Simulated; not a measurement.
## Ga2O3 (R-3c): O_i (4-fold void), q = −2

Wanted: the geometry of O_i (4-fold void) at charge −2 in Ga2O3 (R-3c), and the states that it brings. We take a cell of 80 host atoms with 1 O put in.

Program: an electronic-structure code. Level of theory: plane-wave PAW DFT, PBEsol; relaxation and single points of a defect supercell at fixed charge in a uniform background. Results are calculated unless marked as measured.

## Step 1: The structure

The cell holds 81 atoms: 32 Ga and 49 O. Its edges and angles: a = 10.665 Å, b = 10.665 Å, c = 10.665 Å, α = 55.9°, β = 55.9°, γ = 55.9°. It derives from Ga2O3 (space group R-3c). Nearest the centre at fractional (0.043, 0.489, 0.447): O81 at 0.00 Å, Ga41 at 1.82 Å, O26 at 1.82 Å, O69 at 1.82 Å, O8 at 1.82 Å, Ga33 at 2.18 Å, O75 at 2.42 Å, O17 at 2.42 Å. The cell carries charge −2.

Known beforehand: the electronic dielectric constant, (4.48, 4.48, 4.34), and the static one, (13.08, 13.08, 18.82), from a response run on this crystal (DFPT, PBEsol) at that run's own cell.

The cell's shortest repeat is 10.0 Å.

## Step 2: Relaxation, PBEsol

Each atom starts 0.05 Å or so off its site in a random direction. Forces are taken at one point at (¼, ¼, ¼). The cell holds 2 electrons more than the neutral one, with a uniform background that keeps it neutral on the whole.

qm2.relax/input.yaml reads:

```yaml
crystal:
  lattice:
    - [5.00103267, 2.88734759, 8.96582704]
    - [-5.00103267, 2.88734759, 8.96582704]
    - [0.0, -5.77469509, 8.96582708]
  atoms:
    - { symbol: Ga, position: [0.42786234, 0.42786234, 0.42786234] }
    - { symbol: Ga, position: [0.32213766, 0.32213766, 0.32213766] }
    - { symbol: Ga, position: [0.07213766, 0.07213766, 0.07213766] }
    - { symbol: Ga, position: [0.17786234, 0.17786234, 0.17786234] }
    - { symbol: O, position: [0.375, 0.2236078, 0.0263922] }
    - { symbol: O, position: [0.2236078, 0.0263922, 0.375] }
    - { symbol: O, position: [0.0263922, 0.375, 0.2236078] }
    - { symbol: O, position: [0.125, 0.2763922, 0.4736078] }
    - { symbol: O, position: [0.4736078, 0.125, 0.2763922] }
    - { symbol: O, position: [0.2763922, 0.4736078, 0.125] }
    - { symbol: Ga, position: [0.42786234, 0.42786234, 0.92786234] }
    - { symbol: Ga, position: [0.32213766, 0.32213766, 0.82213766] }
    - { symbol: Ga, position: [0.07213766, 0.07213766, 0.57213766] }
    - { symbol: Ga, position: [0.17786234, 0.17786234, 0.67786234] }
    - { symbol: O, position: [0.375, 0.2236078, 0.5263922] }
    - { symbol: O, position: [0.2236078, 0.0263922, 0.875] }
    - { symbol: O, position: [0.0263922, 0.375, 0.7236078] }
    - { symbol: O, position: [0.125, 0.2763922, 0.9736078] }
    - { symbol: O, position: [0.4736078, 0.125, 0.7763922] }
    - { symbol: O, position: [0.2763922, 0.4736078, 0.625] }
    - { symbol: Ga, position: [0.42786234, 0.92786234, 0.42786234] }
    - { symbol: Ga, position: [0.32213766, 0.82213766, 0.32213766] }
    - { symbol: Ga, position: [0.07213766, 0.57213766, 0.07213766] }
    - { symbol: Ga, position: [0.17786234, 0.67786234, 0.17786234] }
    - { symbol: O, position: [0.375, 0.7236078, 0.0263922] }
    - { symbol: O, position: [0.2236078, 0.5263922, 0.375] }
    - { symbol: O, position: [0.0263922, 0.875, 0.2236078] }
    - { symbol: O, position: [0.125, 0.7763922, 0.4736078] }
    - { symbol: O, position: [0.4736078, 0.625, 0.2763922] }
    - { symbol: O, position: [0.2763922, 0.9736078, 0.125] }
    - { symbol: Ga, position: [0.42786234, 0.92786234, 0.92786234] }
    - { symbol: Ga, position: [0.32213766, 0.82213766, 0.82213766] }
    - { symbol: Ga, position: [0.07213766, 0.57213766, 0.57213766] }
    - { symbol: Ga, position: [0.17786234, 0.67786234, 0.67786234] }
    - { symbol: O, position: [0.375, 0.7236078, 0.5263922] }
    - { symbol: O, position: [0.2236078, 0.5263922, 0.875] }
    - { symbol: O, position: [0.0263922, 0.875, 0.7236078] }
    - { symbol: O, position: [0.125, 0.7763922, 0.9736078] }
    - { symbol: O, position: [0.4736078, 0.625, 0.7763922] }
    - { symbol: O, position: [0.2763922, 0.9736078, 0.625] }
    - { symbol: Ga, position: [0.92786234, 0.42786234, 0.42786234] }
    - { symbol: Ga, position: [0.82213766, 0.32213766, 0.32213766] }
    - { symbol: Ga, position: [0.57213766, 0.07213766, 0.07213766] }
    - { symbol: Ga, position: [0.67786234, 0.17786234, 0.17786234] }
    - { symbol: O, position: [0.875, 0.2236078, 0.0263922] }
    - { symbol: O, position: [0.7236078, 0.0263922, 0.375] }
    - { symbol: O, position: [0.5263922, 0.375, 0.2236078] }
    - { symbol: O, position: [0.625, 0.2763922, 0.4736078] }
    - { symbol: O, position: [0.9736078, 0.125, 0.2763922] }
    - { symbol: O, position: [0.7763922, 0.4736078, 0.125] }
    - { symbol: Ga, position: [0.92786234, 0.42786234, 0.92786234] }
    - { symbol: Ga, position: [0.82213766, 0.32213766, 0.82213766] }
    - { symbol: Ga, position: [0.57213766, 0.07213766, 0.57213766] }
    - { symbol: Ga, position: [0.67786234, 0.17786234, 0.67786234] }
    - { symbol: O, position: [0.875, 0.2236078, 0.5263922] }
    - { symbol: O, position: [0.7236078, 0.0263922, 0.875] }
    - { symbol: O, position: [0.5263922, 0.375, 0.7236078] }
    - { symbol: O, position: [0.625, 0.2763922, 0.9736078] }
    - { symbol: O, position: [0.9736078, 0.125, 0.7763922] }
    - { symbol: O, position: [0.7763922, 0.4736078, 0.625] }
    - { symbol: Ga, position: [0.92786234, 0.92786234, 0.42786234] }
    - { symbol: Ga, position: [0.82213766, 0.82213766, 0.32213766] }
    - { symbol: Ga, position: [0.57213766, 0.57213766, 0.07213766] }
    - { symbol: Ga, position: [0.67786234, 0.67786234, 0.17786234] }
    - { symbol: O, position: [0.875, 0.7236078, 0.0263922] }
    - { symbol: O, position: [0.7236078, 0.5263922, 0.375] }
    - { symbol: O, position: [0.5263922, 0.875, 0.2236078] }
    - { symbol: O, position: [0.625, 0.7763922, 0.4736078] }
    - { symbol: O, position: [0.9736078, 0.625, 0.2763922] }
    - { symbol: O, position: [0.7763922, 0.9736078, 0.125] }
    - { symbol: Ga, position: [0.92786234, 0.92786234, 0.92786234] }
    - { symbol: Ga, position: [0.82213766, 0.82213766, 0.82213766] }
    - { symbol: Ga, position: [0.57213766, 0.57213766, 0.57213766] }
    - { symbol: Ga, position: [0.67786234, 0.67786234, 0.67786234] }
    - { symbol: O, position: [0.875, 0.7236078, 0.5263922] }
    - { symbol: O, position: [0.7236078, 0.5263922, 0.875] }
    - { symbol: O, position: [0.5263922, 0.875, 0.7236078] }
    - { symbol: O, position: [0.625, 0.7763922, 0.9736078] }
    - { symbol: O, position: [0.9736078, 0.625, 0.7763922] }
    - { symbol: O, position: [0.7763922, 0.9736078, 0.625] }
    - { symbol: O, position: [0.043095, 0.488884, 0.447135] }
  host:
    repeats: [2, 2, 2]
    atoms:
      - { symbol: Ga, position: [0.85572467, 0.85572467, 0.85572467] }
      - { symbol: Ga, position: [0.64427533, 0.64427533, 0.64427533] }
      # ... 8 more atoms of the perfect host
total_charge: -2
basis:
  ecutwfc: 420
  xc_grid: 2
hamiltonian:
  xc: pbesol
  pseudopotentials: { kind: paw, paw: { folder: soft_1 }, xc_functional: pbe }
kpoints:
  mp_grid: { grid: [1, 1, 1], shift: [0.25, 0.25, 0.25] }
scf:
  occupations: { method: fixed }
  max_iter: 60
output:
  forces: true
  charged_corrections:
    epsilon: [4.48, 4.48, 4.34]
    static_epsilon: [13.08, 13.08, 18.82]
    defect_position: [0.043095, 0.488884, 0.447135]
relax:
  f_tol: 0.02
  max_steps: 80
  random_displacement: { amplitude: 0.05, seed: 3180 }
checkpoint:
  write: "../qm2.relax.run"
  compress: false
  write_wavefunctions: true
  write_every: 100000
```

Launch:

```bash
$ dft run input.yaml --threads 4 --pin off --max-ram 15073MiB --backend cpu --events-out ev --progress --plain --runs-dir out
```

Numbers of over 12 decimals in the logs are rounded to 6 here.

Output:

```text
[... repeated set-up lines and file paths are left out, and long positions are rounded to six places ...]
Engine: dft, aarch64-unknown-linux-gnu
Pseudopotentials: kind: paw
Pseudopotential: Ga, paw, valence charge 13, recommended cutoff 420 eV (normal), soft_1/Ga.paw
Pseudopotential: O, paw, valence charge 6, recommended cutoff 420 eV (normal), soft_1/O.paw
Functional definition: PBEsol
  exchange = pbesol_x
  correlation = pbesol_c
Crystal: 81 atoms, lattice volume = 776.784 Å³
Basis set: ecut = 420 eV, 15215 PW (Γ), exchange–correlation on 144×144×144 points (8 copies of the dense FFT grid, shifted against one another)
Bands: 437, of which v1, the nominal top of the filled ones, is band 356 counted from 1 (355 counted from 0)
Symmetry: 1 space group operations
k-points: 1
Non-local potential: Ga, projectors of the file, l = 0: 2, l = 1: 2, l = 2: 3, l = 3: 1
Non-local potential: O, projectors of the file, l = 0: 2, l = 1: 2, l = 2: 1
PAW form: soft (Blöchl's): semilocal exchange-correlation on the pseudo side does not see the compensation charge
PAW frozen core: Ga, regenerated for the run's functional, and the local potential with it (the file was generated under x = pbe(κ = 0.804, μ = 0.219515), c = pbe(β = 0.066725))
PAW frozen core: O, regenerated for the run's functional, and the local potential with it (the file was generated under x = pbe(κ = 0.804, μ = 0.219515), c = pbe(β = 0.066725))
PAW one-centre angular grid: Ga, 590 points (default); XC on 64 Gauss nodes
PAW one-centre angular grid: O, 110 points (default); XC on 64 Gauss nodes
Initial density: superposition of atomic densities (chi_scale 0.1, normalization cell, long waves kept (reshape's long-wave potential 0.30 eV rms))
Initial wavefunctions: pseudopotential atomic-orbital guess
Functional: x = pbesol(κ = 0.804, μ = 0.123457), c = pbesol(β = 0.046)
SCF iter   1: F=—  HF=-147272.106705 eV  |F-HF|=—  |Δ(HF+E_count)|=         —  Δρ=1.12e-1  dr2=4.71e1  ethr=3.10e-3  ⟨swp⟩=4.0  Hψ=1175  notcnv=0  defer=77
preconditioner: auto → Resta (q_TF=auto, 2.689 Å⁻¹)  ε∞=4.6  [insulator: Δε(μ)=0.947 eV  Ē_g=18.801 eV  n_scr=276 (ndim 8)  ℏωp=35.6 eV  f_vac=0.000  ε∞_Penn≈4.6]
SCF iter   2: F=—  HF=-147263.485737 eV  |F-HF|=—  |Δ(HF+E_count)|=    8.62e0  Δρ=6.75e-2  dr2=2.51e1  ethr=3.10e-3  ⟨swp⟩=2.0  Hψ=835  notcnv=0  defer=77
SCF iter   3: F=—  HF=-147265.270112 eV  |F-HF|=—  |Δ(HF+E_count)|=    1.78e0  Δρ=7.47e-2  dr2=6.87e1  ethr=3.10e-3  ⟨swp⟩=4.0  Hψ=795  notcnv=0  defer=77  recentre
SCF iter   4: F=—  HF=-147259.253400 eV  |F-HF|=—  |Δ(HF+E_count)|=    6.02e0  Δρ=2.51e-2  dr2=3.67e0  ethr=3.10e-3  ⟨swp⟩=2.0  Hψ=833  notcnv=0  defer=79
SCF iter   5: F=—  HF=-147258.598059 eV  |F-HF|=—  |Δ(HF+E_count)|=   6.55e-1  Δρ=1.44e-2  dr2=1.11e0  ethr=5.16e-4  ⟨swp⟩=2.0  Hψ=785  notcnv=0  defer=79
SCF iter   6: F=—  HF=-147258.900196 eV  |F-HF|=—  |Δ(HF+E_count)|=   3.02e-1  Δρ=3.00e-2  dr2=9.74e0  ethr=1.57e-4  ⟨swp⟩=2.0  Hψ=833  notcnv=0  defer=79  recentre
SCF iter   7: F=—  HF=-147258.748207 eV  |F-HF|=—  |Δ(HF+E_count)|=   1.52e-1  Δρ=1.53e-2  dr2=1.88e0  ethr=1.57e-4  ⟨swp⟩=3.0  Hψ=719  notcnv=0  defer=79
SCF iter   8: F=—  HF=-147258.635093 eV  |F-HF|=—  |Δ(HF+E_count)|=   1.13e-1  Δρ=9.21e-3  dr2=7.98e-1  ethr=1.57e-4  ⟨swp⟩=2.0  Hψ=785  notcnv=0  defer=79
SCF iter   9: F=—  HF=-147258.603686 eV  |F-HF|=—  |Δ(HF+E_count)|=   3.14e-2  Δρ=1.10e-2  dr2=8.08e-1  ethr=1.12e-4  ⟨swp⟩=2.0  Hψ=364  notcnv=0  defer=77
SCF iter  10: F=—  HF=-147258.690043 eV  |F-HF|=—  |Δ(HF+E_count)|=   8.64e-2  Δρ=1.48e-2  dr2=1.64e0  ethr=1.12e-4  ⟨swp⟩=2.0  Hψ=670  notcnv=0  defer=77
SCF iter  11: F=—  HF=-147258.680359 eV  |F-HF|=—  |Δ(HF+E_count)|=   9.68e-3  Δρ=1.40e-2  dr2=1.54e0  ethr=1.12e-4  ⟨swp⟩=2.0  Hψ=476  notcnv=0  defer=78
SCF iter  12: F=—  HF=-147258.607075 eV  |F-HF|=—  |Δ(HF+E_count)|=   7.33e-2  Δρ=8.57e-3  dr2=6.81e-1  ethr=1.12e-4  ⟨swp⟩=2.0  Hψ=364  notcnv=0  defer=77
SCF iter  13: F=—  HF=-147258.593113 eV  |F-HF|=—  |Δ(HF+E_count)|=   1.40e-2  Δρ=4.07e-3  dr2=1.44e-1  ethr=9.57e-5  ⟨swp⟩=2.0  Hψ=361  notcnv=0  defer=77
SCF iter  14: F=—  HF=-147258.598807 eV  |F-HF|=—  |Δ(HF+E_count)|=   5.69e-3  Δρ=7.57e-3  dr2=5.42e-1  ethr=2.02e-5  ⟨swp⟩=2.0  Hψ=364  notcnv=0  defer=77  recentre
SCF iter  15: F=—  HF=-147258.592347 eV  |F-HF|=—  |Δ(HF+E_count)|=   6.46e-3  Δρ=4.13e-3  dr2=1.55e-1  ethr=2.02e-5  ⟨swp⟩=2.0  Hψ=476  notcnv=0  defer=78
SCF iter  16: F=—  HF=-147258.591789 eV  |F-HF|=—  |Δ(HF+E_count)|=   5.58e-4  Δρ=2.71e-3  dr2=7.04e-2  ethr=2.02e-5  ⟨swp⟩=1.0  Hψ=360  notcnv=0  defer=77
SCF iter  17: F=—  HF=-147258.591171 eV  |F-HF|=—  |Δ(HF+E_count)|=   6.18e-4  Δρ=7.87e-4  dr2=5.81e-3  ethr=9.88e-6  ⟨swp⟩=1.0  Hψ=360  notcnv=0  defer=77
SCF iter  18: F=—  HF=-147258.590305 eV  |F-HF|=—  |Δ(HF+E_count)|=   8.66e-4  Δρ=7.37e-4  dr2=5.23e-3  ethr=8.16e-7  ⟨swp⟩=1.0  Hψ=360  notcnv=0  defer=77
SCF iter  19: F=—  HF=-147258.590279 eV  |F-HF|=—  |Δ(HF+E_count)|=   2.62e-5  Δρ=1.76e-4  dr2=2.92e-4  ethr=7.35e-7  ⟨swp⟩=1.0  Hψ=360  notcnv=0  defer=77
SCF iter  20: F=—  HF=-147258.590281 eV  |F-HF|=—  |Δ(HF+E_count)|=   1.70e-6  Δρ=2.42e-4  dr2=5.73e-4  ethr=4.10e-8  ⟨swp⟩=1.0  Hψ=360  notcnv=0  defer=77
SCF iter  21: F=—  HF=-147258.590277 eV  |F-HF|=—  |Δ(HF+E_count)|=   3.44e-6  Δρ=7.19e-5  dr2=4.83e-5  ethr=4.10e-8  ⟨swp⟩=1.0  Hψ=360  notcnv=0  defer=77
SCF iter  22: F=-147258.590276 eV  HF=-147258.590277 eV  |F-HF|=1.52e-6  |Δ(HF+E_count)|=   2.32e-7  Δρ=1.60e-5  dr2=1.74e-6  ethr=1.40e-9  ⟨swp⟩=2.0  Hψ=874  notcnv=0
SCF 1 converged in 22 iterations: F = -147258.590276 eV  dr2 = 1.74e-6
  greatest PAW one-centre occupation: 0.998 electrons in one spin orbital (limit 2), on the Ga atom at site 60 (counted from 0), in its partial waves of l = 2
relax step   1: F+E_penalty+E_count = -147258.59027555 eV  Δ(F+E_penalty+E_count) = +0.000e0 eV  max|allowed force component| = 6.496e0 eV/Å  Δτ_max = 0.0000 Å  (22 SCF iters, dr2 threshold 1.00e-5 eV, accepted)
[... the SCF cycles and remarks between the steps are left out from here to the last step ...]
relax step   2: F+E_penalty+E_count = -147262.06163523 eV  Δ(F+E_penalty+E_count) = -3.471e0 eV  max|allowed force component| = 3.027e0 eV/Å  Δτ_max = 0.1947 Å  (14 SCF iters, dr2 threshold 1.00e-4 eV, accepted)
relax step   3: F+E_penalty+E_count = -147264.56032394 eV  Δ(F+E_penalty+E_count) = -2.499e0 eV  max|allowed force component| = 2.089e0 eV/Å  Δτ_max = 0.2000 Å  (14 SCF iters, dr2 threshold 1.00e-4 eV, accepted)
relax step   4: F+E_penalty+E_count = -147265.03611259 eV  Δ(F+E_penalty+E_count) = -4.758e-1 eV  max|allowed force component| = 6.813e0 eV/Å  Δτ_max = 0.1943 Å  (7 SCF iters, dr2 threshold 1.00e-4 eV, accepted)
relax step   5: F+E_penalty+E_count = -147265.75556959 eV  Δ(F+E_penalty+E_count) = -7.195e-1 eV  max|allowed force component| = 1.275e0 eV/Å  Δτ_max = 0.2000 Å  (7 SCF iters, dr2 threshold 1.00e-4 eV, accepted)
relax step   6: F+E_penalty+E_count = -147266.03217728 eV  Δ(F+E_penalty+E_count) = -2.766e-1 eV  max|allowed force component| = 3.115e-1 eV/Å  Δτ_max = 0.2000 Å  (6 SCF iters, dr2 threshold 1.00e-4 eV, accepted)
relax step   7: F+E_penalty+E_count = -147266.24368185 eV  Δ(F+E_penalty+E_count) = -2.115e-1 eV  max|allowed force component| = 7.070e-1 eV/Å  Δτ_max = 0.2000 Å  (7 SCF iters, dr2 threshold 6.07e-6 eV, accepted)
relax step   8: F+E_penalty+E_count = -147266.49465104 eV  Δ(F+E_penalty+E_count) = -2.510e-1 eV  max|allowed force component| = 7.704e-1 eV/Å  Δτ_max = 0.2000 Å  (6 SCF iters, dr2 threshold 3.12e-5 eV, accepted)
relax step   9: F+E_penalty+E_count = -147266.76340403 eV  Δ(F+E_penalty+E_count) = -2.688e-1 eV  max|allowed force component| = 1.581e-1 eV/Å  Δτ_max = 0.1944 Å  (7 SCF iters, dr2 threshold 1.00e-4 eV, accepted)
relax step  10: F+E_penalty+E_count = -147266.76864510 eV  Δ(F+E_penalty+E_count) = -5.241e-3 eV  max|allowed force component| = 1.310e-2 eV/Å  Δτ_max = 0.0207 Å  (6 SCF iters, dr2 threshold 1.56e-6 eV, accepted)
iter 1 solved again at ethr=5.94e-11 eV; its pass at ethr=3.10e-3 eV (dr2=4.23e-7 eV) is discarded
SCF iter   1: F=—  HF=-147266.768632 eV  |F-HF|=—  |Δ(HF+E_count)|=         —  Δρ=7.73e-6  dr2=4.23e-7  ethr=5.94e-11  ⟨swp⟩=1.0  Hψ=1098  notcnv=0  defer=75
SCF iter   2: F=—  HF=-147266.768645 eV  |F-HF|=—  |Δ(HF+E_count)|=   1.36e-5  Δρ=3.79e-6  dr2=1.20e-7  ethr=5.94e-11  ⟨swp⟩=2.0  Hψ=678  notcnv=0  defer=75
SCF iter   3: F=-147266.768645 eV  HF=-147266.768645 eV  |F-HF|=7.13e-9  |Δ(HF+E_count)|=   3.58e-9  Δρ=2.21e-6  dr2=4.41e-8  ethr=1.40e-11  ⟨swp⟩=3.0  Hψ=1106  notcnv=0
SCF 11 converged in 3 iterations: F = -147266.768645 eV  dr2 = 4.41e-8
relax step  11: F+E_penalty+E_count = -147266.76864526 eV  Δ(F+E_penalty+E_count) = -1.600e-7 eV  max|allowed force component| = 1.313e-2 eV/Å  Δτ_max = 0.0000 Å  (3 SCF iters, accepted)
NSCF: frozen V_eff on 1 k-points
the band table was solved once a step of the walk had ended and its energy, with any forces and stress, was formed, with the checks that follow a solve (1630 applications of the Hamiltonian). They found nothing against the state; [...]
SCF converged after 3 iterations
Free energy (F): -147266.768645 eV
Harris-Foulkes:  -147266.768645 eV  (|F-HF|=7.13e-9)
Internal energy: -147266.768645 eV  (E = F + TS)
E sigma→0 (E₀):  -147266.768645 eV
Fermi energy:    9.995196 eV
--- Per-component energies (eV) ---
  E_band       = 48.012353
  E_kinetic    = 11916.947774
  E_local      = -51097.010533  (includes V_loc(G=0)·N_el)
  E_nonlocal   = -152.048981
  E_hartree    = 30670.006708
  E_xc         = -5462.689882
  E_vxc        = -6237.174184  (∫ρ·V_xc dr)
  E_paw        = -70492.360382  (= ΣΔE_a)
  E_vpaw       = -15722.746588  (= ΣTr[D̂ρ^β])
  E_aug_tail   = 0.032170  (compensation charges beyond the density's cutoff)
  E_ewald      = -62678.989958
  E_core_change = 29.344439  (= ΣΔE_core)
  E_smearing   = -0.000000  (= −TS)
  E_closure    = 0.000000  (closes the sum)
  E_deformation_potential = -37.328055  (in the stress; not in F)
  Σ components = -147266.768645   (vs F -147266.768645, Δ=0.00e0)
--- Forces (eV/Å), atoms counted from 1 ---
  atom   1  Ga     0.00450861    -0.00196160     0.00054768
  atom   2  Ga    -0.00129697    -0.00407929     0.00246917
  [... 5 atoms left out ...]
  atom   8  O      0.00136863     0.00097694     0.00127756
  [... 8 atoms left out ...]
  atom  17  O      0.00459359    -0.00521132     0.00004871
  [... 8 atoms left out ...]
  atom  26  O      0.00316683    -0.00018701    -0.00155455
  [... 6 atoms left out ...]
  atom  33  Ga     0.00348171     0.00254390    -0.00021946
  [... 7 atoms left out ...]
  atom  41  Ga     0.00530444    -0.00092334     0.01312575
  [... 18 atoms left out ...]
  atom  60  O     -0.00295667    -0.00552235     0.00412440
  [... 8 atoms left out ...]
  atom  69  O     -0.00629511     0.00330191    -0.00980117
  [... 5 atoms left out ...]
  atom  75  O     -0.00028287    -0.00473210     0.00115713
  [... 5 atoms left out ...]
  atom  81  O      0.00455309    -0.00748409     0.00519042
  max |Σ_I F_I| component: 1.84e-5 eV/Å
--- Charged-cell corrections in eV (Makov–Payne, q = -2.000 e, ε = [13.080, 13.080, 18.820]) ---
  F (periodic)     = -147266.768645  (uncorrected; the corrections below are reported, never added to it)
  E_corr1          = +0.612198  (monopole, q²α_M/2ε̄L, of the cell on which ε is isotropic)
  F Makov-Payne    = -147266.156448  (F + E_corr1; no measured alignment; for a localised charge, not one spread in a band: unchecked)
  no potential alignment in this run, which stands beside a crystal: run the host's input off dft write-host-input, and read the two finished runs by dft place-levels (neither reads a slab, a wire or a sheet, whose cell leaves a vacuum)
--- Band table (eV) ---
  k-point 0: bands = ["-9.8406", "-9.3723", "-9.0751", "-9.0299", [... 429 left out ...] "20.8427", "20.9673", "20.9792", "21.0820"]
--- Relaxed structure (11 steps of the walk, 11 accepted, 0 SCFs on fresh bases) ---
  F+E_penalty+E_count = -147266.76864526 eV   max|allowed force component| = 1.313e-2 eV/Å
  atoms:
    - { symbol: Ga, position: [0.438615, 0.432688, 0.432614] }
    - { symbol: Ga, position: [0.331983, 0.319498, 0.327896] }
    [... 5 atoms left out ...]
    - { symbol: O, position: [0.130754, 0.272375, 0.472744] }
    [... 8 atoms left out ...]
    - { symbol: O, position: [0.028547, 0.374813, 0.720088] }
    [... 8 atoms left out ...]
    - { symbol: O, position: [0.259905, 0.514749, 0.375960] }
    [... 6 atoms left out ...]
    - { symbol: Ga, position: [0.062548, 0.574142, 0.553386] }
    [... 7 atoms left out ...]
    - { symbol: Ga, position: [0.935382, 0.442231, 0.423399] }
    [... 18 atoms left out ...]
    - { symbol: O, position: [0.772632, 0.474002, 0.628406] }
    [... 8 atoms left out ...]
    - { symbol: O, position: [0.872446, 0.645047, 0.246526] }
    [... 5 atoms left out ...]
    - { symbol: O, position: [0.853423, 0.740729, 0.565560] }
    [... 5 atoms left out ...]
    - { symbol: O, position: [0.006270, 0.602706, 0.380287] }
```

The job ended after 3.5 min (4 threads of Arm Neoverse V2, shared host; peak memory 2.2 GiB; 13 min of CPU time).

Relaxation path:

| step | energy less that of the first step (eV) | largest force component (eV/Å) |
| --- | --- | --- |
| 1 | 0.0000 | 6.4956 |
| 2 | -3.4714 | 3.0269 |
| 3 | -5.9700 | 2.0895 |
| 4 | -6.4458 | 6.8135 |
| 5 | -7.1653 | 1.2750 |
| 6 | -7.4419 | 0.3115 |
| 7 | -7.6534 | 0.7070 |
| 8 | -7.9044 | 0.7704 |
| 9 | -8.1731 | 0.1581 |
| 10 | -8.1784 | 0.0131 |
| 11 | -8.1784 | 0.0131 |

The atoms that moved most (Å, from the sites as typed, ahead of the random displacement, the mean shift of all atoms taken out):

| atom | dx | dy | dz | length |
| --- | --- | --- | --- | --- |
| O69 | -0.599 | -0.057 | -0.998 | 1.165 |
| O81 | -0.746 | 0.613 | 0.088 | 0.970 |
| O75 | -0.186 | -0.235 | 0.308 | 0.430 |
| O66 | -0.078 | -0.297 | -0.285 | 0.419 |
| O26 | 0.247 | 0.070 | 0.227 | 0.342 |
| O65 | -0.031 | 0.230 | -0.203 | 0.309 |
| Ga64 | 0.135 | -0.017 | 0.261 | 0.294 |
| Ga33 | -0.051 | 0.091 | -0.239 | 0.261 |

The largest force component ends at 0.0131 eV/Å, within the tolerance of 0.02 eV/Å. The energy fell by 8.18 eV, counted from the randomly displaced start.

Neighbours of O81 at the end:

| atom | distance (Å) |
| --- | --- |
| Ga24 | 1.954 |
| Ga41 | 1.972 |
| Ga62 | 1.977 |
| Ga33 | 2.066 |
| O69 | 2.261 |
| O26 | 2.294 |
| O75 | 2.385 |
| O27 | 2.493 |

(Continued in part 2 of 2.)

[Logs are printed without paths, hosts, clocks, repeated set-up lines and the standing remarks that a program may print on its own settings, such as how far it seeks lower states.]

[Hosts, paths, dates, database ids (printed as entryN), source tags and the programs' standing remarks are cut or masked in the printed files.]

[A defect's name tells the site on which it was built; relaxed atoms can leave that site.]

[For some hosts the program warned that the k-mesh of the response run may be too coarse for force constants and the static dielectric constant; such warnings are not shown here.]
